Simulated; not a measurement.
# TaN (Fm-3m): energy less the reference against strain, fitted and tested on a withheld row

System: TaN (Fm-3m), 1 N and 1 Ta in the cell. From the study “TaN (Fm-3m) under uniaxial strain along [001]”.

Method: DFT LDA, scalar-relativistic, plane waves, PAW; PAW set soft_1. Settings shared by all rows: cutoff 420 eV, 16×16×16 k-mesh. Spin-orbit coupling is left out, which can matter for the heavy elements here. The PAW files were made for PBE; the program adapts parts of them to the functional of the run, but their partial waves stay those of PBE, an approximation that was not tested in this session. Only the zone centre was solved, so an instability at another wavevector cannot show here.

Stress is positive in compression; energies are extrapolated to zero smearing, and E0 is that at rest; the edges not held and the atoms are relaxed in each cell; all runs use 16×16×16 k points and Methfessel-Paxton smearing of 0.2 eV.

Computed values, one withheld:

| strain (%) | energy less the reference (meV/atom) |
| --- | --- |
| -4 | 45.84 |
| -3 | 24.04 |
| -2 | 9.90 |
| -1 | 2.33 |
| 0 | 0.00 |
| 1 | 2.21 |
| 2 | 8.60 |
| 3 | 18.55 |
| 4 | ? |

**Question.** Fit the rows given and predict the energy less the reference at strain = 4 %.

**Law.** Counted from rest, the energy starts with the square of the strain, and a cubic term holds the first anharmonic part. In symbols, E = c2 x² + c3 x³, x in %, with energy less the reference in meV/atom.

**Fit.** Least squares on 7 rows gives c2 = 2.3855 and c3 = -0.11432.

| strain (%) | computed | fit | computed − fit |
| --- | --- | --- | --- |
| -4 | 45.84 | 45.484 | 0.356 |
| -3 | 24.04 | 24.556 | -0.516 |
| -2 | 9.90 | 10.457 | -0.557 |
| -1 | 2.33 | 2.500 | -0.170 |
| 1 | 2.21 | 2.271 | -0.061 |
| 2 | 8.60 | 8.627 | -0.027 |
| 3 | 18.55 | 18.383 | 0.167 |

The cubic term is negative, so stretching costs less than compression of the same size.

**Prediction.** At strain = 4 % the law predicts 30.852 meV/atom. The computed value is 31.28 meV/atom, 0.428 above the prediction. The row lies beyond the fitted rows, so this is an extrapolation. The miss is 1.3 times the rms residual of the fit, 0.330.

Measured cost of this study's runs, whether or not they are used above (LDA, TaN, 2 atoms, k-mesh 16×16×16, cutoff 420 eV), all on 4 threads of Arm Neoverse V1, shared host:

| run | runs | wall time |
| --- | --- | --- |
| cell relaxation | 10 | 3.3 to 10 s each |
| DFPT phonons | 9 | 8.4 to 21 s each |

[Hosts, paths, dates, database ids (printed as entryN), source tags and the programs' standing remarks are cut or masked in the printed files.]
